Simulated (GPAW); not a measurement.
# Be2C: optical spectrum from first principles

Aim: the dielectric function of Be2C, and the optical constants that follow from it. The cell comes from an older database entry, whose edges can differ from later determinations, mostly by under a per cent.

Calculated with GPAW 26.7.0; DFT, PBE, plane-wave PAW (GPAW data sets), scalar-relativistic, RPA, optical limit.

The database entry behind the starting cell differs from later determinations by our own check (0.1 to 0.3 % short, probably kX units), so it need not match the best structure at ambient conditions.

**1. The starting structure**

The structure is cubic, space group Fm-3m (No. 225). The conventional cell has a = 4.330 Å, b = 4.330 Å, c = 4.330 Å, α = 90.00°, β = 90.00°, γ = 90.00°. C has 8 Be at 1.87 Å nearest. Nearest to Be lie 4 C at 1.87 Å. Farther neighbours are not listed.

**2. Ground state**

First the ground state: is it a metal or has it a gap?

This step: DFT, PBE, plane-wave PAW (GPAW data sets), scalar-relativistic, ground state (GPAW 26.7.0).

Contents of gs.py:

```python
from ase import Atoms
from ase.dft.bandgap import bandgap
from gpaw import GPAW, PW, FermiDirac

atoms = Atoms(['C', 'Be', 'Be'],
              cell=[[0.000000000000, 2.165000000000, 2.165000000000],
                    [2.165000000000, 0.000000000000, 2.165000000000],
                    [2.165000000000, 2.165000000000, 0.000000000000]],
              scaled_positions=[[0.000000000000, 0.000000000000, 0.000000000000],
                                [0.750000000000, 0.750000000000, 0.750000000000],
                                [0.250000000000, 0.250000000000, 0.250000000000]],
              pbc=[True, True, True])
atoms.calc = GPAW(mode=PW(500), xc='PBE', kpts={'size': (9, 9, 9), 'gamma': True},
                  occupations=FermiDirac(0.05), maxiter=150, txt='gs.txt')
print('energy (eV)', atoms.get_potential_energy())
print('Fermi level (eV)', atoms.calc.get_fermi_level())
print('valence electrons', atoms.calc.get_number_of_electrons())
print('gap (eV)', bandgap(atoms.calc, output=None)[0])
print('direct gap (eV)', bandgap(atoms.calc, direct=True, output=None)[0])
atoms.calc.write('gs.gpw')
```

Command:

```sh
$ OMP_NUM_THREADS=1 python gs.py
```

Numbers of over 12 decimals in the logs are rounded to 6 here.

What it wrote:

```text
__  _  _
 | _ |_)|_||  |
 |__||  | ||/\| - 26.7.0

Versions:
  Python: 3.12.14
  ASE:    3.29.0
  Numpy:  2.5.5
  Scipy:  1.18.1
  Libxc:  7.0.0

Input parameters:
  mode=PW(ecut=500.0),
  kpts=MonkhorstPack(size=(9, 9, 9), gamma=True),
  maxiter=150,
  occupations=Occupations(name='fermi-dirac', width=0.05, fixmagmom=False),
  xc=XC(name='PBE')

Diagonalizing LCAO Hamiltonian
Converting LCAO to pw mode

                 Be

          Be

       C

Atoms  # Å, Bohr magnetons
|   | symbol |        x |        y |        z |    initial magnetic moments |
| 0 |      C | 0.000000 | 0.000000 | 0.000000 | ( 0.0000,  0.0000,  0.0000) |
| 1 |     Be | 3.247500 | 3.247500 | 3.247500 | ( 0.0000,  0.0000,  0.0000) |
| 2 |     Be | 1.082500 | 1.082500 | 1.082500 | ( 0.0000,  0.0000,  0.0000) |

Unit cell  # Å
| periodic |        x |        y |        z |  lengths |    angles |
|      yes | 0.000000 | 2.165000 | 2.165000 | 3.061772 | 60.000000 |
|      yes | 2.165000 | 0.000000 | 2.165000 | 3.061772 | 60.000000 |
|      yes | 2.165000 | 2.165000 | 0.000000 | 3.061772 | 60.000000 |

Number of symmetries: 48
Symmetry operations  # r_c * U_cc + t_c -> r_c
|    | kind |            matrix            |
|  0 |  σ   |  1, 0, 0,  1, 0,-1,  1,-1, 0 |
|  1 |  C2  |  1, 0, 0,  1,-1, 0,  1, 0,-1 |
|  2 |  E   |  1, 0, 0,  0, 1, 0,  0, 0, 1 |
|  3 |  σ   |  1, 0, 0,  0, 0, 1,  0, 1, 0 |
|  4 |  C4  |  1, 0,-1,  1, 0, 0,  1,-1, 0 |
|  5 |  S6  |  1, 0,-1,  1,-1, 0,  1, 0, 0 |
|  6 |  σ   |  1, 0,-1,  0, 1,-1,  0, 0,-1 |
|  7 |  C3  |  1, 0,-1,  0, 0,-1,  0, 1,-1 |
|  8 |  S6  |  1,-1, 0,  1, 0, 0,  1, 0,-1 |
|  9 |  C4  |  1,-1, 0,  1, 0,-1,  1, 0, 0 |
| 10 |  C3  |  1,-1, 0,  0,-1, 1,  0,-1, 0 |
| 11 |  σ   |  1,-1, 0,  0,-1, 0,  0,-1, 1 |
| 12 |  σ   |  0, 1, 0,  1, 0, 0,  0, 0, 1 |
| 13 |  C4  |  0, 1, 0,  0, 1,-1, -1, 1, 0 |
| 14 |  C3  |  0, 1, 0,  0, 0, 1,  1, 0, 0 |
| 15 |  S6  |  0, 1, 0, -1, 1, 0,  0, 1,-1 |
| 16 |  C2  |  0, 1,-1,  1, 0,-1,  0, 0,-1 |
| 17 |  σ   |  0, 1,-1,  0, 1, 0, -1, 1, 0 |
| 18 |  S4  |  0, 1,-1,  0, 0,-1,  1, 0,-1 |
| 19 |  C4  |  0, 1,-1, -1, 1, 0,  0, 1, 0 |
| 20 |  C3  |  0, 0, 1,  1, 0, 0,  0, 1, 0 |
| 21 |  σ   |  0, 0, 1,  0, 1, 0,  1, 0, 0 |
| 22 |  S6  |  0, 0, 1,  0,-1, 1, -1, 0, 1 |
| 23 |  C4  |  0, 0, 1, -1, 0, 1,  0,-1, 1 |
| 24 |  S4  |  0, 0,-1,  1, 0,-1,  0, 1,-1 |
| 25 |  C3  |  0, 0,-1,  0, 1,-1,  1, 0,-1 |
| 26 |  C2  |  0, 0,-1,  0,-1, 0, -1, 0, 0 |
| 27 |  S6  |  0, 0,-1, -1, 0, 0,  0,-1, 0 |
| 28 |  S4  |  0,-1, 1,  1,-1, 0,  0,-1, 0 |
| 29 |  C4  |  0,-1, 1,  0, 0, 1, -1, 0, 1 |
| 30 |  C2  |  0,-1, 1,  0,-1, 0,  1,-1, 0 |
| 31 |  σ   |  0,-1, 1, -1, 0, 1,  0, 0, 1 |
| 32 |  C3  |  0,-1, 0,  1,-1, 0,  0,-1, 1 |
| 33 |  S6  |  0,-1, 0,  0, 0,-1, -1, 0, 0 |
| 34 |  S4  |  0,-1, 0,  0,-1, 1,  1,-1, 0 |
| 35 |  C2  |  0,-1, 0, -1, 0, 0,  0, 0,-1 |
| 36 |  C2  | -1, 1, 0,  0, 1, 0,  0, 1,-1 |
| 37 |  S6  | -1, 1, 0,  0, 1,-1,  0, 1, 0 |
| 38 |  S4  | -1, 1, 0, -1, 0, 1, -1, 0, 0 |
| 39 |  C3  | -1, 1, 0, -1, 0, 0, -1, 0, 1 |
| 40 |  S6  | -1, 0, 1,  0, 0, 1,  0,-1, 1 |
| 41 |  C2  | -1, 0, 1,  0,-1, 1,  0, 0, 1 |
| 42 |  C3  | -1, 0, 1, -1, 1, 0, -1, 0, 0 |
| 43 |  S4  | -1, 0, 1, -1, 0, 0, -1, 1, 0 |
| 44 |  C2  | -1, 0, 0,  0, 0,-1,  0,-1, 0 |
| 45 |  i   | -1, 0, 0,  0,-1, 0,  0, 0,-1 |
| 46 |  σ   | -1, 0, 0, -1, 1, 0, -1, 0, 1 |
| 47 |  C2  | -1, 0, 0, -1, 0, 1, -1, 1, 0 |

BZ-sampling:
  Number of BZ points: 729
  Number of IBZ points: 35

  Monkhorst-Pack size: [9, 9, 9]
  Monkhorst-Pack shift: [0, 0, 0]

K-points  # in reciprocal-cell coordinates
|     |                                coordinates |     weight |
|   0 | (  0.00000000,   0.00000000,   0.00000000) | 0.00137174 |
|   1 | (  0.11111111,   0.11111111,   0.00000000) | 0.00823045 |
|   2 | (  0.11111111,   0.11111111,   0.11111111) | 0.01097394 |
|   3 | (  0.22222222,   0.11111111,   0.11111111) | 0.01646091 |
|   4 | (  0.22222222,   0.22222222,   0.00000000) | 0.00823045 |
|   5 | (  0.22222222,   0.22222222,   0.11111111) | 0.03292181 |
|   6 | (  0.22222222,   0.22222222,   0.22222222) | 0.01097394 |
|   7 | (  0.33333333,   0.22222222,   0.11111111) | 0.03292181 |
|   8 | (  0.33333333,   0.22222222,   0.22222222) | 0.03292181 |
|   9 | (  0.33333333,   0.33333333,  -0.33333333) | 0.01646091 |
| ... |                                            |            |
|  34 | (  0.44444444,   0.44444444,   0.44444444) | 0.01097394 |

Plane wave coefficients: 534
Cutoff: 500.0 eV

Spin-components: 1 (collinear spins)
Bands:           9
Projectors:      11
Spin-degeneracy: 2
Datatype:        complex128

Parallelization:
  kpt:    1
  domain: 1
  band:   1

Density:
  Valence electrons: 8.0
  Components: 1
  Grid points: [16 16 16]
  Charge: 0.0  # |e|

Potential:
  Grid points: [16 16 16]

species:
  C:
    name:    Carbon
    id:
    Z:       6.0
    valence: 4
    core:    2
    charge:  0.0  # [|e|]
    compensation charges:
      type: gauss
      rc: 0.20  # [Å]
      lmax: 2
    cutoffs:
      filter: 1.14  # [Å]
      core: 1.14  # [Å]
    projectors
    | kind |    occ | energy [eV] | rcut [Å] |
    |   2s |  2.000 |     -13.751 |    0.635 |
    |   2p |  2.000 |      -5.284 |    0.635 |
    |    s |        |      13.461 |    0.635 |
    |    p |        |      21.927 |    0.635 |
    |    d |        |       0.000 |    0.635 |

    Using partial waves for C as LCAO basis

  Be:
    name:    Beryllium
    id:
    Z:       4.0
    valence: 2
    core:    2
    charge:  0.0  # [|e|]
    compensation charges:
      type: gauss
      rc: 0.25  # [Å]
      lmax: 2
    cutoffs:
      filter: 1.42  # [Å]
      core: 1.77  # [Å]
    projectors
    | kind |    occ | energy [eV] | rcut [Å] |
    |   2s |  2.000 |      -5.610 |    0.794 |
    |   2p |  0.000 |      -2.018 |    0.794 |
    |    s |        |      21.602 |    0.794 |

    Using partial waves for Be as LCAO basis

Reference energy: -1823.998063  # eV

eigensolver:
  PPCG
  Converge bands: occupied
  niter=2

density mixing:
  MSR1-Mixer
  Pratt-step length: 0.05
  Maximum mixing coefficient: 0.75
  Old densities: 10
  SVD Regularization: 0.005
  Good broyden scale: 1.0
  Trust region scale: 1.0
  Backstep threshold: 4.0
  History deletion threshold: 6.0
  Fourier metric: weight=20.0, sigma=0.015

occupation numbers:
  Fermi-Dirac:
    width: 0.0500  # eV

poisson solver:
  ecut: 4000.0  # eV

xc functional:
  name: PBE with 2 nearest neighbor stencil

convergence criteria:
- Maximum [total energy] change in last 3 cyles: 0.0005 eV / valence electron
- Maximum integral of absolute [dens]ity change: 0.0001 electrons / valence electron
- Maximum integral of absolute [eigenst]ate change: 4e-08 eV^2 / valence electron
maximum number of iterations: 150

SCF iterations
|iter     |      energy | eigst |  dens |
|iter:   1||  -18.108528 | -0.01 |       |
|iter:   2||  -17.907848 | -2.49 | -0.69 |
|iter:   3||  -17.236287 | -1.24 | -0.74 |
|iter:   4||  -17.240635 | -3.31 | -1.38 |
|iter:   5||  -17.243076 | -3.93 | -1.76 |
|iter:   6||  -17.243098c| -5.93 | -2.99 |
|iter:   7||  -17.243101c| -7.46c| -3.44 |
|iter:   8||  -17.243101c| -8.49c| -4.93c|

Converged in 8 steps
SCF loop duration: 1.872 s (0.234 s/step)
Energy contributions relative to reference atoms: (reference = -1823.998063)

Energy contributions:
  Kinetic:          15.739488
  Coulomb:         -11.318252
  Zero:             -0.104656
  External:          0.000000
  Xc:              -21.559681
  Entropy:          -0.000000
  Spinorbit:         0.000000
  ----------------------------
  Free energy:     -17.243101
  Extrapolated:    -17.243101

dipole moment: (-8.564413, -8.564413, -8.564413)  # |e|*Ang

Fermi level: 9.398
Eigenvalues  # (at kpt = [0.000, 0.000, 0.000])
| band index |      eig [eV] | occ [0-2] |
|          0 |        -6.303 |     2.000 |
|          1 |         8.762 |     2.000 |
|          2 |         8.762 |     2.000 |
|          3 |         8.762 |     2.000 |
|          4 |        12.872 |     0.000 |
|          5 |        12.872 |     0.000 |
|          6 |        12.872 |     0.000 |
|          7 |        15.478 |     0.000 |
|          8 |        21.954 |     0.000 |

Gap: 1.305 eV
Transition (v -> c):
  (s=0, k=0, n=3, [0.00, 0.00, 0.00]) -> (s=0, k=30, n=4, [0.44, 0.44, 0.00])
Direct/indirect transitions are different
Direct gap: 4.109 eV
Transition at: (s=0, k=0, n=3, [0.00, 0.00, 0.00])

--- standard output ---
energy (eV) -17.243101
Fermi level (eV) 9.397582
valence electrons 8.0
gap (eV) 1.304734
direct gap (eV) 4.109404
```

Wall time 3.4 s (1 thread of Arm Neoverse V2, shared host); peak memory 0.12 GiB.

This step gave:

```
energy                 : -17.24 eV
Fermi energy           : 9.398 eV
gap on the k-mesh      : 1.305 eV
direct gap on the mesh : 4.109 eV
electrons              : 8
```

There is a gap, 1.30 eV on this mesh (points off the mesh can give less), so no carriers' term is needed.

**3. Bands for the response**

The response needs many more empty bands than the density does.

This step: DFT, PBE, plane-wave PAW (GPAW data sets), scalar-relativistic, bands at fixed density (GPAW 26.7.0).

Contents of nscf.py:

```python
from ase.dft.bandgap import bandgap
from gpaw import GPAW, FermiDirac

calc = GPAW('gs.gpw').fixed_density(kpts={'size': (17, 17, 17), 'gamma': True}, nbands=28, convergence={'bands': 22},
                                    occupations=FermiDirac(0.001), txt='nscf.txt')
print('gap (eV)', bandgap(calc, output=None)[0])
print('direct gap (eV)', bandgap(calc, direct=True, output=None)[0])
print('top band over the Fermi level (eV)', min(calc.get_eigenvalues(kpt=k)[21] for k in range(len(calc.get_ibz_k_points()))) - calc.get_fermi_level())
calc.write('full.gpw', mode='all')
```

Command:

```sh
$ OMP_NUM_THREADS=1 python nscf.py
```

What it wrote:

```text
Diagonalizing LCAO Hamiltonian
Converting LCAO to pw mode
convergence criteria:
- Maximum integral of absolute [eigenst]ate change: 4e-08 eV^2 / valence electron
maximum number of iterations: 150

SCF iterations
|iter     |      energy | eigst |  dens |
|iter:   1||             | +3.04 |       |
|iter:   2||             | +1.39 |       |
|iter:   3||             | -0.75 |       |
|iter:   4||             | -2.26 |       |
|iter:   5||             | -3.86 |       |
|iter:   6||             | -5.10 |       |
|iter:   7||             | -6.54 |       |
|iter:   8||             | -7.41c|       |
SCF steps: 8
  __  _  _
 | _ |_)|_||  |
 |__||  | ||/\| - 26.7.0

Versions:
  Python: 3.12.14
  ASE:    3.29.0
  Numpy:  2.5.5
  Scipy:  1.18.1
  Libxc:  7.0.0

Input parameters:
  mode=PW(ecut=500.0),
  convergence={'bands': 22},
  gpts=array([16, 16, 16]),
  kpts=MonkhorstPack(size=(17, 17, 17), gamma=True),
  maxiter=150,
  nbands=28,
  occupations=Occupations(name='fermi-dirac', width=0.001, fixmagmom=False),
  parallel={},
  xc=XC(name='PBE')

--- standard output ---
gap (eV) 1.201556
direct gap (eV) 4.109404
top band over the Fermi level (eV) 36.977075
```

Wall time 27 s (1 thread); peak memory 0.18 GiB.

Numbers from this step:

```
gap on the k-mesh : 1.202 eV
```

**4. Dielectric function, RPA**

Transitions between filled and empty bands, summed over the zone, give the optical response, so mesh, band count and broadening shape it.

The induced potential is part of this response.

This step: DFT, PBE, plane-wave PAW (GPAW data sets), scalar-relativistic, RPA, optical limit (GPAW 26.7.0).

Contents of df.py:

```python
from gpaw.response.df import DielectricFunction

df = DielectricFunction('full.gpw', frequencies={'type': 'nonlinear', 'domega0': 0.03, 'omega2': 8},
                        ecut=50,
                        eta=0.15,
                        nbands=22,
                        txt='df.txt')
for direction in ['x']:
    df.get_dielectric_function(xc='RPA', direction=direction, filename=f'df_{direction}.csv')
```

Command:

```sh
$ OMP_NUM_THREADS=1 python df.py
```

What it wrote:

```text
Using integrator: PointIntegrator
NonLinearFrequencyDescriptor(from 0.000 to 63.145 eV, 494 points)
Nonperiodic BCs:  [False False False]
Using integrator: PointIntegrator
NonLinearFrequencyDescriptor(from 0.000 to 63.145 eV, 494 points)
Nonperiodic BCs:  [False False False]

Calculating chi0 body with:
    Ground state adapter containing:
    Number of spins: 1
    Number of kpoints: 4913
    Number of irreducible kpoints: 165
    Number of completely occupied states: 4
    Number of partially occupied states: 4

    Linear response parametrization:
    q_c: [0.0, 0.0, 0.0]
    Number of frequency points: 494
    Planewave cutoff: 50.0
    Number of bands: 22
    Number of planewaves: 15
    Broadening (eta): 0.15

Integrating chi0 body.

Symmetries of q_c:
    Direct symmetries (Uq -> q): 48
    Indirect symmetries (TUq -> q): 0
In total 48 allowed symmetries.

165 groups of equivalent kpoints. 96.641563% reduction.

Integral kind: spectral function

Calculating chi0 optical extensions with:
    Ground state adapter containing:
    Number of spins: 1
    Number of kpoints: 4913
    Number of irreducible kpoints: 165
    Number of completely occupied states: 4
    Number of partially occupied states: 4

    Linear response parametrization:
    Number of frequency points: 494
    Planewave cutoff: 50.0
    Number of bands: 22
    Number of planewaves: 15
    Broadening (eta): 0.15
Integrating chi0 head and wings.

Symmetries of q_c:
    Direct symmetries (Uq -> q): 48
    Indirect symmetries (TUq -> q): 0
In total 48 allowed symmetries.

165 groups of equivalent kpoints. 96.641563% reduction.

Integral kind: spectral function wings
```

The job ended after 4.3 s (1 thread; peak memory 0.18 GiB).

Read-outs, printed or worked out from the files:

- electronic dielectric constant ε∞, mean over x, y and z (by symmetry where fewer were run): 6.646
- main peak of Im epsilon, first axis: 7.412 eV

Values under the direct gap are tails of Lorentzian lines. Im ε, E ∥ x against photon energy; read off at these points:

```tsv
photon energy (eV)	Im ε, E ∥ x
0.00	0
0.50	0.0150
1.00	0.0311
1.50	0.0495
2.00	0.0721
2.50	0.102
3.00	0.148
3.50	0.233
4.00	0.568
4.50	1.78
5.00	2.81
5.50	3.61
6.00	5.43
6.50	8.64
7.00	16.3
7.44	22.1
7.50	21.5
8.00	15.9
8.50	9.04
9.00	10.5
9.50	6.60
10.00	5.87
10.50	5.27
11.00	4.49
11.50	4.06
12.00	2.92
12.50	2.27
13.00	2.39
13.50	2.15
```

Table of Re ε, E ∥ x by photon energy:

photon energy (eV), Re ε, E ∥ x and a bar from the least value:
```
      0.0        6.6 ##################
      0.5        6.7 ##################
      1.0        6.7 ##################
      1.5        6.9 ##################
      2.0        7.1 ###################
      2.5        7.4 ###################
      3.0        7.8 ####################
      3.5        8.4 ####################
      4.0        9.4 ######################
      4.5       10.0 #######################
      5.0       10.3 #######################
      5.5       11.6 #########################
      6.0       13.0 ###########################
      6.5       15.2 ##############################
      7.0       13.9 ############################
      7.5        3.6 ##############
      8.0       -6.1 
      8.5       -2.9 #####
      9.0       -3.0 ####
      9.5       -4.4 ##
     10.0       -3.1 ####
     10.5       -3.0 ####
     11.0       -3.1 ####
     11.5       -3.1 ####
     12.0       -3.1 ####
     12.5       -2.6 #####
     13.0       -2.1 ######
     13.5       -2.1 ######
```

The reflectivity at normal incidence, E ∥ x has structure finer than the step of the table below, so its rows give means over 0.5 eV, whole bins alone (the curve runs from 0 to 14.0 eV). Peaks (eV: height): 8.03: 58.9, 9.35: 56.4, 12.42: 55.9.

Reflectivity at normal incidence, E ∥ x against photon energy; means over each step:

photon energy (eV), reflectivity at normal incidence, E ∥ x (%) and a bar from the least value:
```
      0.5       19.5 
      1.0       19.7 
      1.5       20.1 
      2.0       20.6 #
      2.5       21.3 #
      3.0       22.3 ##
      3.5       23.7 ###
      4.0       25.9 #####
      4.5       27.7 #######
      5.0       28.8 #######
      5.5       30.9 #########
      6.0       34.3 ############
      6.5       38.8 ###############
      7.0       45.2 #####################
      7.5       51.8 ##########################
      8.0       57.1 ##############################
      8.5       49.2 ########################
      9.0       50.3 #########################
      9.5       54.3 ############################
     10.0       49.2 ########################
     10.5       48.5 #######################
     11.0       49.7 ########################
     11.5       51.3 #########################
     12.0       54.6 ############################
     12.5       54.6 ############################
     13.0       49.2 ########################
     13.5       51.4 #########################
```

Table of refractive index n and extinction k by photon energy:

```tsv
photon energy (eV)	n	k
0.0	2.58	0
0.5	2.58	0.00291
1.0	2.60	0.00598
1.5	2.62	0.00943
2.0	2.66	0.0135
2.5	2.71	0.0189
3.0	2.79	0.0265
3.5	2.90	0.0402
4.0	3.07	0.0924
4.5	3.18	0.281
5.0	3.24	0.433
5.5	3.45	0.524
6.0	3.68	0.737
6.5	4.05	1.07
7.0	4.21	1.94
7.5	3.57	3.01
8.0	2.34	3.40
8.5	1.82	2.49
9.0	2.00	2.64
9.5	1.33	2.48
10.0	1.33	2.21
10.5	1.24	2.13
11.0	1.08	2.07
11.5	1.00	2.02
12.0	0.763	1.91
12.5	0.648	1.75
13.0	0.731	1.63
13.5	0.669	1.61
```

Values under the direct gap are tails of Lorentzian lines. The Im ε, E ∥ x by photon energy; read off at these points:

```tsv
photon energy (eV)	without local fields	with local fields
0.00	0	0
0.50	0.0169	0.0150
1.00	0.0350	0.0311
1.50	0.0558	0.0495
2.00	0.0815	0.0721
2.50	0.116	0.102
3.00	0.169	0.148
3.50	0.267	0.233
4.00	0.658	0.568
4.50	2.08	1.78
5.00	3.33	2.81
5.50	4.25	3.61
6.00	6.43	5.43
6.50	10.7	8.64
7.00	20.3	16.3
7.38	25.2	22.1
7.44	24.7	22.1
7.50	23.5	21.5
8.00	15.2	15.9
8.50	9.04	9.04
9.00	10.3	10.5
9.50	6.30	6.60
10.00	5.74	5.87
10.50	5.19	5.27
11.00	4.25	4.49
11.50	3.81	4.06
12.00	2.78	2.92
12.50	2.11	2.27
13.00	2.24	2.39
13.50	2.00	2.15
```

Optical constants at common wavelengths, from n + ik = √ε:

```tsv
wavelength (nm)	n	k	R (%)	1/α
1550	2.59	0.005	19.6	26 µm
1064	2.60	0.007	19.8	12 µm
800	2.63	0.010	20.1	6.5 µm
532	2.69	0.017	21.0	2.5 µm
450	2.75	0.022	21.8	1.6 µm
365	2.87	0.036	23.4	797 nm
308	3.08	0.099	26.0	247 nm
```

Below the direct gap, k and the depth come from the tails of the Lorentzian lines, not from transitions.

Rows near the edge hang on the gap, which this functional as a rule makes too small, and phonon-assisted absorption is left out.

**5. What came out**

```yaml
electronic_dielectric_constant_eps_infinity_mean_over_x_y_and_z_by_symmetry_where_fewer_were_run_rpa: 6.65
main_peak_of_im_epsilon_first_axis: 7.41 eV
```

In words: At this level (PBE, RPA) Be2C has ε∞ = 6.65 and n = 2.59 at 1550 nm, and Im ε peaks at 7.4 eV. On the mesh the gap is 1.20 eV and the least direct gap 4.11 eV, so on this mesh the band edges lie at different points. Local fields change the static value along x from 7.09 to 6.65 (-6 %). Distinct maxima of Im ε, read by a parabola through the highest points, lie at 7.41 eV (22) and 9.01 eV (11). Excitons and phonon-assisted transitions are missing; PBE gaps are as a rule too small, which pulls the onset down and ε∞ up. The sum runs over mesh points, so small or evenly spaced maxima can still be ripples of the mesh.

[Machine, clock and banner lines and Python warnings are left out of the logs.]

[Logs are printed without paths, hosts, clocks, repeated set-up lines and the standing remarks that a program may print on its own settings, such as how far it seeks lower states.]

[Hosts, paths, dates, database ids (printed as entryN), source tags and the programs' standing remarks are cut or masked in the printed files.]
